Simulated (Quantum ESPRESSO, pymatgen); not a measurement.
## LaGa2: is the PBEsol cell converged?

The experiment: a structure determination of LaGa2 (Journal of the Less-Common Metals 64 185 1979; from the Crystallography Open Database) gives coordinates of symmetry P6/mmm and, in the standard setting, a = 4.3130 Å, c = 4.4150 Å; the temperature isn't stated. Of 2 other database entries left by a screen for date, conditions and known doubts (one for each paper, copies merged, outliers from papers on other subjects dropped), 2 agree within 0.3 % on the edges; their volumes differ by +0.1 to +0.3 %. The runs start from another database entry of the same phase, one of these (a = 4.3092 Å, c = 4.4251 Å). The calculations give a static lattice, without the thermal and zero-point expansion that the measured cell holds, so a cell somewhat smaller than measured can be the better one. The base settings aren't converged: a higher cutoff moves the PBEsol volume by +0.8 %. The base settings aren't converged: a denser mesh moves the PBEsol edges by up to 0.11 %. Before PBEsol is judged against this, how far do numerical settings move its result?

Main program and level: Quantum ESPRESSO 7.5; plane-wave DFT, scalar-relativistic, without spin-orbit coupling; levels PBEsol, program as each step says.

### Step 1. Set-up

It takes space group P6/mmm (No. 191, hexagonal). The conventional cell has a = 4.309 Å, b = 4.309 Å, c = 4.425 Å, α = 90.00°, β = 90.00°, γ = 120.00°. La has 12 Ga at 3.33 Å nearest. Nearest to Ga lie 3 Ga at 2.49 Å and 6 La at 3.33 Å. Farther neighbours are not listed.

### Step 2. PBEsol, the base run (Quantum ESPRESSO, GBRV 1.5 ultrasoft)

PBEsol is the base level; it sets the cell against which the other runs are read. The cutoff is 544 eV.

Contents of pw.in:

```
&control
  calculation = 'vc-relax'
  pseudo_dir = './'
  outdir = './tmp'
  disk_io = 'none'
  tstress = .true.
  tprnfor = .true.
  forc_conv_thr = 3.89e-04
  etot_conv_thr = 1.0e-4
  nstep = 60
/
&system
  ibrav = 0
  nat = 3
  ntyp = 2
  ecutwfc = 40
  ecutrho = 240
  occupations = 'smearing'
  smearing = 'fd'
  degauss = 0.00367
/
&electrons
  conv_thr = 1.5e-08
  mixing_beta = 0.4
  electron_maxstep = 120
/
&ions
/
&cell
  press_conv_thr = 0.15
/
ATOMIC_SPECIES
  La 138.905 la_pbesol_v1.uspp.F.UPF
  Ga 69.723 ga_pbesol_v1.4.uspp.F.UPF
CELL_PARAMETERS angstrom
  4.30920000 0.00000000 0.00000000
  -2.15460000 3.73187667 0.00000000
  0.00000000 0.00000000 4.42510000
ATOMIC_POSITIONS crystal
  La 0.00000000 0.00000000 0.00000000
  Ga 0.66666667 0.33333333 0.50000000
  Ga 0.33333333 0.66666667 0.50000000
K_POINTS automatic
  9 9 8 0 0 0
```

On the command line:

```
> OMP_NUM_THREADS=1 mpirun -n 4 pw.x -nk 4 -in pw.in > pw.x.log
```

What it wrote:

```text
Program PWSCF v.7.5 starts

     This program is part of the open-source Quantum ESPRESSO suite
     for quantum simulation of materials; please cite
         "P. Giannozzi et al., J. Phys.:Condens. Matter 21 395502 (2009);
         "P. Giannozzi et al., J. Phys.:Condens. Matter 29 465901 (2017);
         "P. Giannozzi et al., J. Chem. Phys. 152 154105 (2020);
          URL
     in publications or presentations arising from this work. More details at

     Parallel version (MPI & OpenMP), running on       4 processor cores
     Number of MPI processes:                 4
     Threads/MPI process:                     1

     MPI processes distributed on     1 nodes
     67126 MiB available memory on the printing compute node when the environment starts

     Current dimensions of program PWSCF are:
     Max number of different atomic species (ntypx) = 10
     Max number of k-points (npk) =  40000
     Max angular momentum in pseudopotentials (lmaxx) =  4
     Message from routine setup:
     using ibrav=0 with symmetry is DISCOURAGED, use correct ibrav instead

     K-points division:     npool     =       4
     Subspace diagonalization in iterative solution of the eigenvalue problem:
     a serial algorithm will be used

     G-vector sticks info
     --------------------
     sticks:   dense  smooth     PW     G-vecs:    dense   smooth      PW
     Sum        1099     745    223                30023    16437    2725

     Using Slab Decomposition

     bravais-lattice index     =            0
     lattice parameter (alat)  =       8.1432  a.u.
     unit-cell volume          =     480.2237 (a.u.)^3
     number of atoms/cell      =            3
     number of atomic types    =            2
     number of electrons       =        49.00
     number of Kohn-Sham states=           30
     kinetic-energy cutoff     =      40.0000  Ry
     charge density cutoff     =     240.0000  Ry
     scf convergence threshold =      1.5E-08
     mixing beta               =       0.4000
     number of iterations used =            8  plain     mixing
     energy convergence thresh.=      1.0E-04
     force convergence thresh. =      3.9E-04
     press convergence thresh. =      1.5E-01
     Exchange-correlation= SLA  PW   PSX  PSC
                           (   1   4  10   8   0   0   0)
     nstep                     =           60

     celldm(1)=   8.143208  celldm(2)=   0.000000  celldm(3)=   0.000000
     celldm(4)=   0.000000  celldm(5)=   0.000000  celldm(6)=   0.000000

     crystal axes: (cart. coord. in units of alat)
               a(1) = (   1.000000   0.000000   0.000000 )
               a(2) = (  -0.500000   0.866025   0.000000 )
               a(3) = (   0.000000   0.000000   1.026896 )

     reciprocal axes: (cart. coord. in units 2 pi/alat)
               b(1) = (  1.000000  0.577350 -0.000000 )
               b(2) = (  0.000000  1.154701  0.000000 )
               b(3) = (  0.000000 -0.000000  0.973809 )

     PseudoPot. # 1 for La read from file:
     ./la_pbesol_v1.uspp.F.UPF
     Pseudo is Ultrasoft + core correction, Zval = 11.0
     Generated by new atomic code, or converted to UPF format
     Using radial grid of  995 points,  8 beta functions with:
                l(1) =   0
                l(2) =   0
                l(3) =   1
                l(4) =   1
                l(5) =   2
                l(6) =   2
                l(7) =   3
                l(8) =   3
     Q(r) pseudized with  8 coefficients,  rinner =    1.700   1.700   1.700
                                                       1.700   1.700   1.700
                                                       1.700

     PseudoPot. # 2 for Ga read from file:
     ./ga_pbesol_v1.4.uspp.F.UPF
     Pseudo is Ultrasoft + core correction, Zval = 19.0
     Generated by new atomic code, or converted to UPF format
     Using radial grid of  871 points,  6 beta functions with:
                l(1) =   0
                l(2) =   0
[...]
Q(r) pseudized with  8 coefficients,  rinner =    1.250   1.250   1.250
                                                       1.250   1.250

     atomic species   valence    mass     pseudopotential
     La               11.00   138.90500     La( 1.00)
     Ga               19.00    69.72300     Ga( 1.00)

     24 Sym. Ops., with inversion, found

   Cartesian axes

     site n.     atom                  positions (alat units)
         1        La     tau(   1) = (   0.0000000   0.0000000   0.0000000  )
         2        Ga     tau(   2) = (   0.5000000   0.2886751   0.5134480  )
         3        Ga     tau(   3) = (  -0.0000000   0.5773503   0.5134480  )

     number of k points=    60  Fermi-Dirac smearing, width (Ry)=  0.0037
     [... k-point list left out ...]

     Dense  grid:    30023 G-vectors     FFT dimensions: (  45,  45,  45)

     Smooth grid:    16437 G-vectors     FFT dimensions: (  36,  36,  36)

     Estimated max dynamical RAM per process >     115.48 MB

     Estimated total dynamical RAM >     439.91 MB

     Initial potential from superposition of free atoms

     starting charge      46.9706, renormalised to      49.0000

     negative rho (up, down):  8.029E-02 0.000E+00
     Starting wfcs are   44 randomized atomic wfcs

[...]
Generated by new atomic code, or converted to UPF format
     Using radial grid of  995 points,  8 beta functions with:
[...]
Q(r) pseudized with  8 coefficients,  rinner =    1.700   1.700   1.700
                                                       1.700   1.700   1.700
                                                       1.700

     PseudoPot. # 2 for Ga read from file:
     ./ga_pbesol_v1.4.uspp.F.UPF
     Pseudo is Ultrasoft + core correction, Zval = 19.0
     Generated by new atomic code, or converted to UPF format
     Using radial grid of  871 points,  6 beta functions with:
[...]
l(2) =   0
                l(3) =   1
                l(4) =   1
                l(5) =   2
                l(6) =   2
     Q(r) pseudized with  8 coefficients,  rinner =    1.250   1.250   1.250
                                                       1.250   1.250

     atomic species   valence    mass     pseudopotential
     La               11.00   138.90500     La( 1.00)
     Ga               19.00    69.72300     Ga( 1.00)

     24 Sym. Ops., with inversion, found

   Cartesian axes

     site n.     atom                  positions (alat units)
         1        La     tau(   1) = (  -0.0000000   0.0000000  -0.0000000  )
         2        Ga     tau(   2) = (   0.4948352   0.2856932   0.5064793  )
         3        Ga     tau(   3) = (  -0.0000000   0.5713865   0.5064793  )

     number of k points=    60  Fermi-Dirac smearing, width (Ry)=  0.0037
     [... k-point list left out ...]

     Dense  grid:    29201 G-vectors     FFT dimensions: (  40,  40,  45)

     Smooth grid:    15885 G-vectors     FFT dimensions: (  36,  36,  36)

     Estimated max dynamical RAM per process >     111.85 MB

     Estimated total dynamical RAM >     425.99 MB

     Initial potential from superposition of free atoms

     starting charge      46.9706, renormalised to      49.0000

[...]
Starting wfcs are   44 randomized atomic wfcs

[...]
per-process dynamical memory:    76.4 Mb

     Self-consistent Calculation

[...]
c_bands:  2 eigenvalues not converged
     c_bands:  2 eigenvalues not converged
     c_bands:  4 eigenvalues not converged
     c_bands:  3 eigenvalues not converged
     c_bands:  1 eigenvalues not converged
     c_bands:  1 eigenvalues not converged
     c_bands:  2 eigenvalues not converged
[...]
total energy              =    -932.33093947 Ry
[...]
iteration # 11     ecut=    40.00 Ry     beta= 0.40
     Davidson diagonalization with overlap
     c_bands:  1 eigenvalues not converged
     ethr =  5.36E-10,  avg # of iterations =  5.6

[...]
total cpu time spent up to now is      169.8 secs

     total energy              =    -932.33093974 Ry
     estimated scf accuracy    <       0.00000005 Ry

     iteration # 12     ecut=    40.00 Ry     beta= 0.40
     Davidson diagonalization with overlap
     ethr =  9.81E-11,  avg # of iterations =  3.9

[...]
total cpu time spent up to now is      171.7 secs

     total energy              =    -932.33093975 Ry
     estimated scf accuracy    <          4.4E-09 Ry

     iteration # 13     ecut=    40.00 Ry     beta= 0.40
     Davidson diagonalization with overlap
     ethr =  8.93E-12,  avg # of iterations =  4.4

     negative rho (up, down):  6.001E-02 0.000E+00

     total cpu time spent up to now is      174.0 secs

     total energy              =    -932.33093975 Ry
     estimated scf accuracy    <          6.8E-10 Ry

     iteration # 14     ecut=    40.00 Ry     beta= 0.40
     Davidson diagonalization with overlap
     ethr =  1.38E-12,  avg # of iterations =  3.6

     negative rho (up, down):  6.001E-02 0.000E+00

     total cpu time spent up to now is      175.9 secs

     total energy              =    -932.33093975 Ry
     estimated scf accuracy    <          1.4E-09 Ry

     iteration # 15     ecut=    40.00 Ry     beta= 0.40
     Davidson diagonalization with overlap
     ethr =  1.38E-12,  avg # of iterations =  3.7

     negative rho (up, down):  6.001E-02 0.000E+00

     total cpu time spent up to now is      177.8 secs

     End of self-consistent calculation
     [... eigenvalues left out ...]
     the Fermi energy is    11.6766 ev

!    total energy              =    -932.33093975 Ry
     estimated scf accuracy    <          1.1E-10 Ry
     smearing contrib. (-TS)   =      -0.00091511 Ry
     internal energy E=F+TS    =    -932.33002464 Ry

     The total energy is F=E-TS. E is the sum of the following terms:
     one-electron contribution =    -785.60276653 Ry
     hartree contribution      =     414.75304208 Ry
     xc contribution           =    -144.91470615 Ry
     ewald contribution        =    -416.56559405 Ry

     convergence has been achieved in  15 iterations

     negative rho (up, down):  6.001E-02 0.000E+00

     Forces acting on atoms (cartesian axes, Ry/au):

     atom    1 type  1   force =     0.00000000    0.00000000   -0.00000000
     atom    2 type  2   force =    -0.00000000   -0.00000000   -0.00000000
     atom    3 type  2   force =     0.00000000    0.00000000   -0.00000000

     Total force =     0.000000     Total SCF correction =     0.000000

     Computing stress (Cartesian axis) and pressure

     negative rho (up, down):  6.001E-02 0.000E+00
          total   stress  (Ry/bohr**3)                   (kbar)     P=        0.50
   0.00000335  -0.00000000  -0.00000000            0.49       -0.00       -0.00
  -0.00000000   0.00000335  -0.00000000           -0.00        0.49       -0.00
  -0.00000000  -0.00000000   0.00000345           -0.00       -0.00        0.51

     Message from routine punch:
     Nothing written, as per user request (disk_io='none')

     [... timings left out ...]
=------------------------------------------------------------------------------=
   JOB DONE.
=------------------------------------------------------------------------------=
Note: The following floating-point exceptions are signalling: IEEE_UNDERFLOW_FLAG
Note: The following floating-point exceptions are signalling: IEEE_UNDERFLOW_FLAG
Note: The following floating-point exceptions are signalling: IEEE_UNDERFLOW_FLAG
Note: The following floating-point exceptions are signalling: IEEE_UNDERFLOW_FLAG
```

The job ended after 3 min (4 MPI ranks of Arm Neoverse V1, shared host; peak memory 0.67 GiB; 12 min of CPU time).

Relaxation path:

| step | energy less that of the first step (eV) | largest force (eV/Å) | volume (Å³) |
| --- | --- | --- | --- |
| 1 | 0.0000 | 0.0000 | 71.16 |
| 2 | -0.0108 | 0.0000 | 70.29 |
| 3 | -0.0180 | 0.0000 | 68.95 |
| 4 | -0.0181 | 0.0000 | 68.81 |
| 5 | -0.0182 | 0.0000 | 68.75 |
| 6 | -0.0183 | 0.0000 | 68.73 |
| 7 | -0.0183 | 0.0000 | 68.74 |
| 8 | -0.0183 | 0.0000 | 68.75 |
| 9 | -0.0096 | 0.0000 | 68.75 |

| conventional cell, symmetrised | before | after | change |
| --- | --- | --- | --- |
| a (Å) | 4.309 | 4.265 | -1.0 % |
| b (Å) | 4.309 | 4.265 | -1.0 % |
| c (Å) | 4.425 | 4.365 | -1.4 % |
| volume (Å³/atom) | 23.72 | 22.92 | -3.4 % |

The relaxed structure:

```
CELL_PARAMETERS angstrom
4.26469 0.00000 0.00000
-2.13234 3.69333 0.00000
0.00000 0.00000 4.36504
ATOMIC_POSITIONS crystal
La 0.00000 0.00000 0.00000
Ga 0.66667 0.33333 0.50000
Ga 0.33333 0.66667 0.50000
```

Quantum ESPRESSO ends a cell relaxation with one calculation on a basis chosen anew, whose energy isn't comparable with those of the walk. The program keeps the symmetry of the start, so no distortion to lower symmetry was tested.

Conventional cell: a = 4.2647 Å (-1.12 %), c = 4.3650 Å (-1.13 %); volume 22.918 Å³ an atom.

PBEsol: volume error -3.3 %.

### Step 3. PBEsol, cutoff 735 eV

This run takes the base input with another plane-wave cutoff, for wavefunctions and density alike. Stress converges more slowly with the basis than energy does, so cells feel a low cutoff first.

Changes to pw.in since step 2:

```diff
@@ -15,4 +15,4 @@
   ntyp = 2
-  ecutwfc = 40
-  ecutrho = 240
+  ecutwfc = 54
+  ecutrho = 324
   occupations = 'smearing'
```

What it wrote:

```text
[banner, memory and clock lines left out]
Program PWSCF v.7.5 starts

          URL

     Message from routine setup:
     using ibrav=0 with symmetry is DISCOURAGED, use correct ibrav instead

     G-vector sticks info

     bravais-lattice index     =            0
     lattice parameter (alat)  =       8.1432  a.u.
     unit-cell volume          =     480.2237 (a.u.)^3
     number of atoms/cell      =            3
[...]
negative rho (up, down):  6.068E-02 0.000E+00
          total   stress  (Ry/bohr**3)                   (kbar)     P=       -0.14
[...]
0.00000000  -0.00000097   0.00000000            0.00       -0.14        0.00
   0.00000000   0.00000000  -0.00000096            0.00        0.00       -0.14

     Message from routine punch:
     Nothing written, as per user request (disk_io='none')

     [... timings left out ...]
Note: The following floating-point exceptions are signalling: IEEE_UNDERFLOW_FLAG
[key lines of the parts left out:]
!    total energy              =    -932.33677128 Ry
the Fermi energy is    11.5736 ev
convergence has been achieved in  15 iterations
```

The job ended after 4.2 min (4 MPI ranks; peak memory 0.93 GiB; 17 min of CPU time).

Conventional cell: a = 4.2729 Å (-0.93 %), c = 4.3818 Å (-0.75 %); volume 23.094 Å³ an atom.

PBEsol, cutoff 735 eV: volume error -2.6 %, against -3.3 % for PBEsol; the edges move by 0.38 % at most.

### Step 4. PBEsol, k-mesh 7×7×6

This run takes the base input with another k-mesh, to see whether the cell has converged in Brillouin-zone sampling.

Changes to pw.in since step 3:

```diff
@@ -15,4 +15,4 @@
   ntyp = 2
-  ecutwfc = 54
-  ecutrho = 324
+  ecutwfc = 40
+  ecutrho = 240
   occupations = 'smearing'
@@ -43,2 +43,2 @@
 K_POINTS automatic
-  9 9 8 0 0 0
+  7 7 6 0 0 0
```

What it wrote:

```text
[banner, memory and clock lines left out]
Program PWSCF v.7.5 starts

          URL

     Message from routine setup:
     using ibrav=0 with symmetry is DISCOURAGED, use correct ibrav instead

     G-vector sticks info

     bravais-lattice index     =            0
     lattice parameter (alat)  =       8.1432  a.u.
     unit-cell volume          =     480.2237 (a.u.)^3
     number of atoms/cell      =            3
[...]
negative rho (up, down):  6.007E-02 0.000E+00
          total   stress  (Ry/bohr**3)                   (kbar)     P=        0.63
[...]
0.00000000   0.00000423   0.00000000            0.00        0.62        0.00
   0.00000000  -0.00000000   0.00000443            0.00       -0.00        0.65

     Message from routine punch:
     Nothing written, as per user request (disk_io='none')

     [... timings left out ...]
Note: The following floating-point exceptions are signalling: IEEE_UNDERFLOW_FLAG
[key lines of the parts left out:]
!    total energy              =    -932.33082045 Ry
the Fermi energy is    11.6634 ev
convergence has been achieved in  14 iterations
```

The job ended after 1.8 min (4 MPI ranks; peak memory 0.64 GiB).

Conventional cell: a = 4.2631 Å (-1.16 %), c = 4.3673 Å (-1.08 %); volume 22.912 Å³ an atom.

PBEsol, k-mesh 7×7×6: volume error -3.4 %, against -3.3 % for PBEsol; the edges move by 0.05 % at most.

### Step 5. PBEsol, cutoff 408 eV

This run takes the base input with another plane-wave cutoff, for wavefunctions and density alike. Stress converges more slowly with the basis than energy does, so cells feel a low cutoff first.

Changes to pw.in since step 4:

```diff
@@ -15,4 +15,4 @@
   ntyp = 2
-  ecutwfc = 40
-  ecutrho = 240
+  ecutwfc = 30
+  ecutrho = 180
   occupations = 'smearing'
@@ -43,2 +43,2 @@
 K_POINTS automatic
-  7 7 6 0 0 0
+  9 9 8 0 0 0
```

What it wrote:

```text
[banner, memory and clock lines left out]
Program PWSCF v.7.5 starts

          URL

     Message from routine setup:
     using ibrav=0 with symmetry is DISCOURAGED, use correct ibrav instead

     G-vector sticks info

     bravais-lattice index     =            0
     lattice parameter (alat)  =       8.1432  a.u.
     unit-cell volume          =     480.2237 (a.u.)^3
     number of atoms/cell      =            3
[...]
0.00000000  -0.00000000  -0.00015308            0.00       -0.00      -22.52

     Message from routine punch:
     Nothing written, as per user request (disk_io='none')

     [... timings left out ...]
Note: The following floating-point exceptions are signalling: IEEE_UNDERFLOW_FLAG
Note: The following floating-point exceptions are signalling: IEEE_UNDERFLOW_FLAG
Note: The following floating-point exceptions are signalling: IEEE_UNDERFLOW_FLAG
Note: The following floating-point exceptions are signalling: IEEE_UNDERFLOW_FLAG
[key lines of the parts left out:]
!    total energy              =    -932.31959675 Ry
the Fermi energy is    11.9359 ev
convergence has been achieved in  19 iterations
```

Elapsed: 1.9 min, on 4 MPI ranks; peak memory 0.5 GiB; 7.7 min of CPU time.

Conventional cell: a = 4.2413 Å (-1.66 %), c = 4.3298 Å (-1.93 %); volume 22.484 Å³ an atom.

The last calculation, on a fresh basis, leaves -2.10 GPa. So large a residue means that the walk and the final basis disagree, and the cell can't be trusted at this setting.

PBEsol, cutoff 408 eV: volume error -5.2 %, against -3.3 % for PBEsol; the edges move by 0.81 % at most.

It is left out of the comparison.

[end of part 1 of 2]

[Logs are printed without paths, hosts, clocks, repeated set-up lines and the standing remarks that a program may print on its own settings, such as how far it seeks lower states.]

[Hosts, paths, dates, database ids (printed as entryN), source tags and the programs' standing remarks are cut or masked in the printed files.]

[Quantum ESPRESSO's closing line is left out.]
